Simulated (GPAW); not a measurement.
# Si on a C site in LiC: the Si K absorption edge, part 2 of 3

Aim: near-edge spectra at the defect, next to it and farther off in Si on a C site in LiC.

GPAW 26.7.0; X-ray absorption from dipole matrix elements to empty bands, plane-wave PAW LDA.

So far. Step 3 (Ground state of the crystal): The mesh shows a gap of 1.82 eV. The excited electron is kept all the same, which keeps the cell neutral.

## (5) Spectrum with XCH, Si atom 1

The holes are 6.6 Å apart. In GPAW the data set carries the hole's charge, so charge=0 means a charged cell and charge=-1 a neutral one. The excited electron is kept in the cell, where it fills the lowest empty states and screens the hole. After the field has converged, empty bands are computed with the density fixed and the dipole matrix elements are summed.

The absorber has 1 C at 1.67 Å (terminal; the defect atom itself).

File xas.py:

```python
import numpy as np
from ase import Atoms
from ase.parallel import parprint, paropen
from gpaw import GPAW, PW, FermiDirac, Mixer, MixerDif, setup_paths
from gpaw.test import gen
setup_paths.insert(0, '.')
gen('Si', name='fch1s', xcname='LDA', corehole=(1, 0, 1), write_xml=True)
from gpaw.mpi import world
world.barrier()

atoms = Atoms('SiC11Li12',
    cell=[[-5.478, 2.4156, 2.7172],
     [-5.478, -2.4156, -2.7172],
     [0, -4.8312, 5.4344]],
    scaled_positions=[[0.4070796, 0.5929204, 0.5959611],
     [0.607107, 0.7318366, 0.0560892],
     [0.7783592, 0.8876278, 0.5604375],
     [0.9236615, 0.0763385, 0.0709356],
     [0.1123722, 0.2216408, 0.5604375],
     [0.2681634, 0.392893, 0.0560892],
     [0.0578114, 0.9421886, 0.9473165],
     [0.2404337, 0.0886822, 0.4315401],
     [0.3984425, 0.2655283, 0.925377],
     [0.5774557, 0.4225443, 0.4212201],
     [0.7344717, 0.6015575, 0.925377],
     [0.9113178, 0.7595663, 0.4315401],
     [0.9621137, 0.6997624, 0.1288808],
     [0.0699178, 0.9300822, 0.6533218],
     [0.3002376, 0.0378863, 0.1288808],
     [0.476651, 0.1765789, 0.6176972],
     [0.6323332, 0.3676668, 0.1342198],
     [0.8234211, 0.523349, 0.6176972],
     [0.3491831, 0.6508169, 0.9316707],
     [0.5550231, 0.7882208, 0.3515748],
     [0.6985403, 0.9610605, 0.866934],
     [0.8658695, 0.1341305, 0.3676454],
     [0.0389395, 0.3014597, 0.866934],
     [0.2117792, 0.4449769, 0.3515748]],
    pbc=True)
atoms.calc = calc = GPAW(legacy_gpaw=True, mode=PW(450), xc='LDA', setups={0: 'fch1s'},
    kpts={'size': (3, 3, 2), 'gamma': True}, occupations=FermiDirac(0.04),
    charge=-1, mixer=Mixer(0.1, 5, 50), maxiter=150,
    convergence={'density': 0.0001}, txt='scf.txt')
energy = atoms.get_potential_energy() + calc.get_reference_energy()
ef = calc.get_fermi_level()
out = dict(energy=energy, fermi=ef, forces=atoms.get_forces().tolist())
parprint(f'all-electron energy {energy:.4f} eV, Fermi level {ef:.4f} eV')
ev = np.array([[calc.get_eigenvalues(k, s) for k in range(len(calc.get_ibz_k_points()))] for s in range(calc.get_number_of_spins())])
out['homo'], out['lumo'], out['counts'] = ev[ev < ef].max(), ev[ev > ef].min(), sorted(set((ev < ef).sum((0, 2)).tolist()))
out['filled'] = (ev[:, 0] < ef).sum(1).tolist()

from ase.units import Ha
from gpaw.xas import dipole_matrix_elements
nb = int(calc.get_number_of_electrons() / 2) + 135
top, nb = nb, nb + 8 + nb // 12
nscf = calc.fixed_density(kpts={'size': (4, 4, 3), 'gamma': True}, nbands=nb,
    convergence={'bands': top, 'eigenstates': 1e-5}, maxiter=60, txt='nscf.txt')
cell = atoms.cell.array
ops = [cell.T @ U.T @ np.linalg.inv(cell.T) for U in nscf.wfs.kd.symmetry.op_scc]
filled = [30]  # bands filled in the ground state, by spin
E = np.arange(-6, 28, 0.1)
fwhm = np.interp(E, [4, 25], [0.9, 3.5])
Y, X, zero, highest = 0, 0, 1e9, 1e9
for spin in range(nscf.get_number_of_spins()):
    wfs = nscf.wfs
    A = dipole_matrix_elements(wfs.setups[0])
    eps = np.zeros((wfs.kd.nibzkpts, nb))
    d = np.zeros((3, A.shape[1], wfs.kd.nibzkpts, nb), complex)
    for kpt in wfs.kpt_u:
        if kpt.s == spin and 0 in kpt.P_ani:
            eps[kpt.k] = kpt.eps_n * Ha
            d[:, :, kpt.k] = (kpt.weight * wfs.nspins / 2) ** 0.5 * np.inner(A, kpt.P_ani[0])
    world.sum(eps)
    world.sum(d)
    T = np.einsum('amkn,bmkn->abkn', d, d.conj()).real
    T = sum(np.einsum('ai,ijkn,bj->abkn', R, T, R) for R in ops) / len(ops)
    empty = np.ones_like(eps, bool) & (np.arange(nb) >= filled[spin])
    zero, highest = min(zero, eps[empty].min()), min(highest, eps[:, top - 1].min())
    lines = [(eps, T, empty)] if spin == 0 else lines + [(eps, T, empty)]
for eps, T, empty in lines:
    f = np.einsum('aakn->akn', T).reshape(3, -1)
    x = eps.ravel() - zero
    w = np.interp(x, E, fwhm) / 2.35482
    g = np.exp(-0.5 * ((E[:, None] - x) / w) ** 2) / (w * (2 * np.pi) ** 0.5)
    Y = Y + (f * empty.ravel()) @ g.T
    X = X + (f * ~empty.ravel()) @ g.T
out.update(E=E.round(2).tolist(), xas=Y.tolist(), xes=X.tolist(), zero=zero, valid=highest - zero, nk=len(eps), nb=nb)
for i in range(0, len(E), 10):
    parprint(f'{E[i]:7.2f}', *(f'{v:10.3e}' for v in Y[:, i]))
import json
with paropen('out.json', 'w') as f:
    json.dump(out, f)
```

The run is started by

```
$ OMP_NUM_THREADS=1 mpirun -n 4 gpaw python xas.py
```

Numbers of over 12 decimals in the logs are rounded to 6 here.

The program printed:

```text
Input parameters:
  charge: -1
  convergence: {density: 0.0001}
  kpts: {gamma: True,
         size: (3, 3, 2)}
  maxiter: 150
  mixer: {backend: pulay,
          beta: 0.1,
          method: separate,
          nmaxold: 5,
          weight: 50}
  mode: {ecut: 450.000000,
         name: pw}
  occupations: {fixmagmom: False,
                name: fermi-dirac,
                width: 0.04}
  setups: {0: fch1s}

Initialize ...

[... PAW data sets ...]

Reference energy: -19607.255170  # eV

Spin-paired calculation

[... convergence settings ...]
Symmetries present (total): 2
  [... symmetry matrices ...]

18 k-points: 3 x 3 x 2 Monkhorst-Pack grid + [0.000000,0.000000,1/4]
8 k-points in the irreducible part of the Brillouin zone
       k-points in crystal coordinates                weights
   0:     0.00000000    0.00000000    0.00000000          1/18
   1:     0.00000000    0.00000000    0.50000000          1/18
   2:     0.33333333   -0.33333333    0.00000000          2/18
   3:     0.33333333   -0.33333333    0.50000000          2/18
   4:     0.33333333    0.00000000    0.00000000          4/18
   5:     0.33333333    0.00000000    0.50000000          4/18
   6:     0.33333333    0.33333333    0.00000000          2/18
   7:     0.33333333    0.33333333    0.50000000          2/18

Wave functions: Plane wave expansion
  Cutoff energy: 450.000 eV
  Number of coefficients (min, max): 6216, 6257
  Pulay-stress correction: 0.000000 eV/Ang^3 (de/decut=0.000000)
  Using FFTW library
  Wavefunction extrapolation:
    Improved wavefunction reuse through dual PAW basis

Occupation numbers: Fermi-Dirac:
  width: 0.0400  # eV

Eigensolver
   Davidson(niter=2)

Densities:
  Coarse grid: 35*35*36 grid
  Fine grid: 70*70*72 grid
  Total Charge: 0.000000

Density mixing:
  Method: separate
  Backend: pulay
  Linear mixing parameter: 0.1
  old densities: 5
  Width of damping distribution: 1.1
  Damping of long wavelength oscillations: 50

[... Hamiltonian set-up ...]
Number of atoms: 24
Number of atomic orbitals: 96
Number of bands in calculation: 41
Number of valence electrons: 61
Bands to converge: occupied

... initialized

Initializing position-dependent things.

Density initialized from atomic densities
Creating initial wave functions:
  41 bands from LCAO basis set

                     Li
             CLi      C Li
          C         C        C
         Li Li   Lii Li   LiC Li

               Li       Li
                C
                 Li

Atomic positions and initial magnetic moments

Positions:
   0 Si    -5.478000   -3.328124    2.733724    ( 0.0000,  0.0000,  0.0000)
   1 C     -7.334733   -0.572275   -0.034104    ( 0.0000,  0.0000,  0.0000)
   2 C     -9.126277   -2.971535    2.748737    ( 0.0000,  0.0000,  0.0000)
   3 C     -5.478000    1.704089    2.687838    ( 0.0000,  0.0000,  0.0000)
   4 C     -1.829723   -2.971535    2.748737    ( 0.0000,  0.0000,  0.0000)
   5 C     -3.621267   -0.572275   -0.034104    ( 0.0000,  0.0000,  0.0000)
   6 C     -5.478000   -6.712977    2.745067    ( 0.0000,  0.0000,  0.0000)
[...]
21 Li    -5.478000   -0.008580    3.986213    ( 0.0000,  0.0000,  0.0000)
  22 Li    -1.864707   -4.822475    3.997946    ( 0.0000,  0.0000,  0.0000)
  23 Li    -3.597710   -2.261841    1.276953    ( 0.0000,  0.0000,  0.0000)

Unit cell:
           periodic     x           y           z      points  spacing
  1. axis:    yes   -5.478000    2.415600    2.717200    35     0.1723
  2. axis:    yes   -5.478000   -2.415600   -2.717200    35     0.1723
  3. axis:    yes    0.000000   -4.831200    5.434400    36     0.2006

  Lengths:   6.574708   6.574708   7.271396
  Angles:   93.713198  86.286802  67.143723

Effective grid spacing dv^(1/3) = 0.1868

iter:   1  -156.426150
iter:   2  -153.504052   -1.49  -0.76
iter:   3  -148.670060   -0.79  -0.82
iter:   4  -148.542186   -2.21  -1.18
iter:   5  -148.424738   -1.88  -1.24
iter:   6  -148.444974   -2.36  -1.60
iter:   7  -148.346053   -2.37  -1.71
iter:   8  -148.346642   -3.35  -2.24
iter:   9  -148.341298c  -3.75  -2.27
iter:  10  -148.341626c  -4.58  -2.60
iter:  11  -148.341334c  -5.20  -2.81
iter:  12  -148.341178c  -5.39  -3.01
iter:  13  -148.341161c  -6.44  -3.50
iter:  14  -148.341142c  -6.78  -3.69
iter:  15  -148.341145c  -7.04  -3.94
iter:  16  -148.341144c  -8.00c -4.21c

Converged after 16 iterations.

Dipole moment: (0.000000, 0.338401, -1.225496) |e|*Ang

Energy contributions relative to reference atoms: (reference = -19607.255170)

Kinetic:       +147.649814
Potential:     -148.211086
External:        +0.000000
XC:            -147.558466
Entropy (-ST):   -0.042539
Local:           -0.200137
SIC:             +0.000000
--------------------------
Free energy:   -148.362413
Extrapolated:  -148.341144

Showing only first 2 kpts
 Kpt  Band  Eigenvalues  Occupancy
  0    28      0.10007    2.00000
  0    29      0.24375    2.00000
  0    30      2.71557    1.99403
  0    31      3.39335    0.00003

  1    28     -0.10253    2.00000
  1    29     -0.03903    2.00000
  1    30      3.07677    0.07689
[...]
Fermi level: 2.94799

No gap
No difference between direct/indirect transitions

Forces in eV/Ang:
  0 Si    0.00000    1.48960   -0.04642
  1 C     0.08203   -0.14842    0.02696
  2 C    -0.03263   -0.33225   -0.02244
  3 C     0.00000   -0.15369   -0.01408
  4 C     0.03263   -0.33225   -0.02244
  5 C    -0.08203   -0.14842    0.02696
  6 C     0.00000    0.16633    0.00594
[...]
21 Li    0.00000    0.14400    0.10326
 22 Li   -0.02905    0.01303   -0.02248
 23 Li    0.03439   -0.20331    0.05196
Scalar-relativistic atomic LDA calculation for Si (Silicon, Z=14)
Core hole in 1s state (1s occupation: 1.0)
450 radial gridpoints.
|------------------------------------------------|
|------------------------------------------------|
[... the atom generator's iteration count ...]

Energy contributions:
-------------------------
Kinetic:     +220.780583
XC:           -16.024777
Potential:   -425.439960
-------------------------
Total:       -220.684154

state      eigenvalue         ekin         rmax
-----------------------------------------------
1s^1.0 :   -70.908741    95.421565        0.072
2s^2.0 :    -6.456485    14.802915        0.434
2p^6.0 :    -4.992185    14.606350        0.356
3s^2.0 :    -0.832237     2.282916        1.576
3p^2.0 :    -0.531202     1.774628        1.742
-----------------------------------------------
(units: Bohr and Hartree)

Generating PAW setup
Kinetic energy of the core from tauc = 213.098295270902
Cutoffs:
rc(s)=2.000
rc(p)=2.000
rc(d)=2.000
rc(vbar)=1.800
rc(comp)=2.000
rc(nct)=2.000

Kinetic energy of the core states: 212.665494
Charge: 1.0
Core electrons: 9.0
Valence electrons: 4.0
Pseudo-core charge: 0.076274
Shape function alpha=2.500
Pseudo-electron charge 4.459138
state    eigenvalue         norm
--------------------------------
3s(2) :    -0.832237     1.189334
*s    :     0.167763
3p(2) :    -0.531202     1.002098
*p    :     0.468798
*d    :     0.000000
--------------------------------

Diagonalizing with gridspacing h=0.050

state   all-electron     PAW
-------------------------------
3s:      -0.832237    -0.832487
3p:      -0.531202    -0.531501
*d:                   -0.147046
*f:                   -0.019078
-------------------------------
all-electron energy -19755.5963 eV, Fermi level 2.9480 eV
[...]
25.00  3.595e-06  4.533e-06  2.686e-06
  26.00  4.331e-06  4.628e-06  2.732e-06
  27.00  4.977e-06  4.692e-06  2.954e-06
```

Run time: 2.5 min. Hardware: 4 MPI ranks of Arm Neoverse V2, shared host; peak memory 0.5 GiB.

The Si K spectrum, Si atom 1, excited-electron core hole (neutral cell) (energy from the bottom of the conduction band, which holds the excited electron; intensity scaled to a mean of 1 over the first 20 eV):

```
E (eV)  isotropic  ε ∥ x  ε ∥ y  ε ∥ z
  -2.0       0.00   0.00   0.00   0.00
  -1.5       0.00   0.00   0.00   0.00
  -1.0       0.01   0.02   0.00   0.02
  -0.5       0.38   0.51   0.00   0.64
   0.0       2.45   3.34   0.01   4.00
   0.5       3.40   5.02   0.03   5.15
   1.0       1.19   1.84   0.06   1.68
   1.5       0.61   0.62   0.11   1.11
   2.0       0.82   0.87   0.12   1.48
   2.5       0.68   0.91   0.13   1.00
   3.0       0.72   1.15   0.17   0.84
   3.5       0.70   1.05   0.22   0.82
   4.0       0.61   0.62   0.49   0.71
   4.5       0.52   0.52   0.56   0.48
   5.0       0.39   0.65   0.32   0.19
   5.5       0.34   0.64   0.25   0.13
   6.0       0.37   0.63   0.32   0.17
   6.5       0.45   0.66   0.46   0.23
   7.0       0.51   0.61   0.61   0.31
   7.5       0.57   0.54   0.72   0.44
   8.0       0.66   0.57   0.77   0.63
   8.5       0.77   0.73   0.79   0.81
   9.0       0.95   1.06   0.87   0.92
   9.5       1.20   1.54   1.01   1.06
  10.0       1.40   1.85   1.13   1.22
  10.5       1.42   1.79   1.14   1.32
  11.0       1.32   1.52   1.13   1.32
  11.5       1.31   1.34   1.25   1.35
  12.0       1.47   1.32   1.59   1.50
  12.5       1.69   1.38   2.00   1.70
  13.0       1.83   1.41   2.25   1.82
  13.5       1.79   1.35   2.21   1.80
  14.0       1.58   1.16   1.92   1.65
  14.5       1.29   0.90   1.56   1.41
  15.0       1.05   0.67   1.29   1.18
  15.5       0.90   0.52   1.18   0.99
  16.0       0.82   0.46   1.16   0.85
  16.5       0.78   0.44   1.15   0.76
  17.0       0.74   0.44   1.10   0.67
  17.5       0.70   0.46   1.02   0.61
  18.0       0.67   0.49   0.95   0.57
  18.5       0.66   0.54   0.91   0.54
  19.0       0.68   0.58   0.93   0.54
  19.5       0.72   0.62   1.00   0.54
  20.0       0.76   0.64   1.08   0.56
  20.5       0.79   0.64   1.14   0.57
  21.0       0.79   0.63   1.16   0.58
  21.5       0.77   0.61   1.12   0.58
  22.0       0.74   0.59   1.05   0.57
  22.5       0.70   0.57   0.97   0.56
  23.0       0.67   0.56   0.90   0.54
  23.5       0.65   0.56   0.86   0.53
  24.0       0.65   0.58   0.84   0.52
  24.5       0.65   0.62   0.84   0.51
  25.0       0.67   0.67   0.85   0.50
  25.5       0.70   0.74   0.86   0.50
  26.0       0.73   0.81   0.87   0.51
```

Main maxima below 24 eV (height): 0.4 eV (3.59), 2.0 eV (0.82), 3.2 eV (0.74), 10.3 eV (1.43), 13.1 eV (1.83) and 20.8 eV (0.79). A K edge sees empty p states on the absorber.

The total-energy difference is 1842.86 eV. One term is added: -14.86 eV, since the hole is spin-paired here and a spin-polarised one costs that much less in the free atom (computed apart). The photon energy is then 1828.00 eV. The tabulated edge of the element is 1839 eV. The functional leaves an error in such absolute values: in the free atom LDA prices this hole 7.8 eV below PBE (computed apart), and PBE is itself good to a few eV.

## (6) Cell without a hole, the energy reference

The absorbing element, whose data set is made anew, changes for the next run, so it gets a reference energy of its own.

File scf.py:

```python
import numpy as np
from ase import Atoms
from ase.parallel import parprint, paropen
from gpaw import GPAW, PW, FermiDirac, Mixer, MixerDif, setup_paths
from gpaw.test import gen
setup_paths.insert(0, '.')
gen('C', name='nch1s', xcname='LDA', corehole=(1, 0, 0), write_xml=True)
from gpaw.mpi import world
world.barrier()

atoms = Atoms('SiC11Li12',
    cell=[[-5.478, 2.4156, 2.7172],
     [-5.478, -2.4156, -2.7172],
     [0, -4.8312, 5.4344]],
    scaled_positions=[[0.4070796, 0.5929204, 0.5959611],
     [0.607107, 0.7318366, 0.0560892],
     [0.7783592, 0.8876278, 0.5604375],
     [0.9236615, 0.0763385, 0.0709356],
     [0.1123722, 0.2216408, 0.5604375],
     [0.2681634, 0.392893, 0.0560892],
     [0.0578114, 0.9421886, 0.9473165],
     [0.2404337, 0.0886822, 0.4315401],
     [0.3984425, 0.2655283, 0.925377],
     [0.5774557, 0.4225443, 0.4212201],
     [0.7344717, 0.6015575, 0.925377],
     [0.9113178, 0.7595663, 0.4315401],
     [0.9621137, 0.6997624, 0.1288808],
     [0.0699178, 0.9300822, 0.6533218],
     [0.3002376, 0.0378863, 0.1288808],
     [0.476651, 0.1765789, 0.6176972],
     [0.6323332, 0.3676668, 0.1342198],
     [0.8234211, 0.523349, 0.6176972],
     [0.3491831, 0.6508169, 0.9316707],
     [0.5550231, 0.7882208, 0.3515748],
     [0.6985403, 0.9610605, 0.866934],
     [0.8658695, 0.1341305, 0.3676454],
     [0.0389395, 0.3014597, 0.866934],
     [0.2117792, 0.4449769, 0.3515748]],
    pbc=True)
atoms.calc = calc = GPAW(legacy_gpaw=True, mode=PW(450), xc='LDA', setups={9: 'nch1s'},
    kpts={'size': (3, 3, 2), 'gamma': True}, occupations=FermiDirac(0.02),
    charge=0, mixer=Mixer(0.1, 5, 50), maxiter=150,
    convergence={'density': 0.0001}, txt='scf.txt')
energy = atoms.get_potential_energy() + calc.get_reference_energy()
ef = calc.get_fermi_level()
out = dict(energy=energy, fermi=ef, forces=atoms.get_forces().tolist())
parprint(f'all-electron energy {energy:.4f} eV, Fermi level {ef:.4f} eV')
ev = np.array([[calc.get_eigenvalues(k, s) for k in range(len(calc.get_ibz_k_points()))] for s in range(calc.get_number_of_spins())])
out['homo'], out['lumo'], out['counts'] = ev[ev < ef].max(), ev[ev > ef].min(), sorted(set((ev < ef).sum((0, 2)).tolist()))
out['filled'] = (ev[:, 0] < ef).sum(1).tolist()
import json
with paropen('out.json', 'w') as f:
    json.dump(out, f)
```

The run is started by

```
$ OMP_NUM_THREADS=1 mpirun -n 4 gpaw python scf.py
```

The program printed:

```text
Input parameters:
  convergence: {density: 0.0001}
  kpts: {gamma: True,
         size: (3, 3, 2)}
  maxiter: 150
  mixer: {backend: pulay,
          beta: 0.1,
          method: separate,
          nmaxold: 5,
          weight: 50}
  mode: {ecut: 450.000000,
         name: pw}
  occupations: {fixmagmom: False,
                name: fermi-dirac,
                width: 0.02}
  setups: {9: nch1s}

Initialize ...

[...]
--------------------------------
2s(2) :    -0.501207     1.045313
*s    :     0.498793
2p(2) :    -0.198967     0.954320
*p    :     0.801033
*d    :     0.000000
--------------------------------

Diagonalizing with gridspacing h=0.050

state   all-electron     PAW
-------------------------------
2s:      -0.501207    -0.501829
2p:      -0.198967    -0.199729
*d:                    0.045938
*f:                    0.074849
-------------------------------
all-electron energy -21598.4587 eV, Fermi level 2.1044 eV
[key lines of the parts left out:]
Converged after 18 iterations.
Dipole moment: (0.000000, 0.289875, -1.257526) |e|*Ang
Free energy:   -137.612007
Fermi level: 2.10443
```

Elapsed: 18 s, on 4 MPI ranks; peak memory 0.33 GiB.

Reference energy: -21598.459 eV with the cores included.

(Continued in part 3 of 3.)

[Banner, clock and machine lines of the logs are left out without a mark of their own.]

[Logs are printed without paths, hosts, clocks, repeated set-up lines and the standing remarks that a program may print on its own settings, such as how far it seeks lower states.]

[Hosts, paths, dates, database ids (printed as entryN), source tags and the programs' standing remarks are cut or masked in the printed files.]

[Lists of maxima count a maximum above −3 eV only where it reaches 4 % of the highest in the window and stands out from its surroundings by 2 % of it (1.5 % where it reaches 55 %); shoulders and weaker maxima are passed over, and of the rest the first, up to two pre-edge ones and the few strongest are named.]
